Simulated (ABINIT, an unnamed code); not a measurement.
Two runs on RbH (Fm-3m).

The database entry behind the starting cell differs from later determinations by our own check (0.1 to 0.3 % short, probably kX units), so it need not match the best structure at ambient conditions.

```
Rb H
1.0
     0.00000    3.01850    3.01850
     3.01850    0.00000    3.01850
     3.01850    3.01850    0.00000
Rb H
1 1
Direct
  0.00000 0.00000 0.00000
  0.50000 0.50000 0.50000
```

The cell and positions come from the Crystallography Open Database and are kept as given unless a step says otherwise.

The first (ABINIT, G0W0 on LDA, norm-conserving files, 4×4×4 mesh, 55 bands, screening to 114.3 eV, Godby-Needs plasmon pole) moved the gap on the mesh from 2.54 eV to 5.02 eV.

**Question.** What gap does the second give (unnamed code, G0W0 on LDA, norm-conserving files, 4×4×4 mesh, 55 bands, screening to 114.29 eV, Godby-Needs plasmon pole)?

4.98 eV, that is −0.04 eV from the first. The unnamed code solves the quasiparticle equation, where the first program linearises it; linearised, the unnamed code gives 5.010 eV. The starting gaps are 2.536 eV and 2.534 eV, so the corrections differ by −0.036 eV. No run here separates the causes.

In the G0W0 run levels were corrected at 2 k points alone, so a gap called «on the mesh» is the least over those, and an edge elsewhere would be missed.

The many-body steps are scalar-relativistic: spin-orbit coupling is not in them.

Measured cost (LDA, RbH, 2 atoms), on 1 thread of Arm Neoverse V1, shared host:

| program | run | k-mesh | cutoff | bands | empty bands | screening cutoff | frequencies | wall time |
| --- | --- | --- | --- | --- | --- | --- | --- | --- |
| unnamed code | G0W0 | 4×4×4 | 843.5 eV | – | 50 | 114.3 eV | plasmon pole | 6.6 s |

Each time is that of one step. Some steps read the files of earlier runs, which need not all be listed here.

[Paths, hosts, dates, memory and timing lines, banners, echoed tables and standing remarks are left out of the program output.]

[Logs are printed without paths, hosts, clocks, repeated set-up lines and the standing remarks that a program may print on its own settings, such as how far it seeks lower states.]

[Runs of the session that timed out or met a known fault of the program may be left out.]

[Hosts, paths, dates, database ids (printed as entryN), source tags and the programs' standing remarks are cut or masked in the printed files.]

[G0W0 gaps are taken among the corrected bands and points alone; a level outside them can change the order at an edge.]

[Where the unnamed code stands beside ABINIT at settings called matched, ABINIT's density can come from a denser mesh and the files from another edition; pairs whose starting gaps differed by over 0.03 eV were left out, so agreement reads better than it is.]
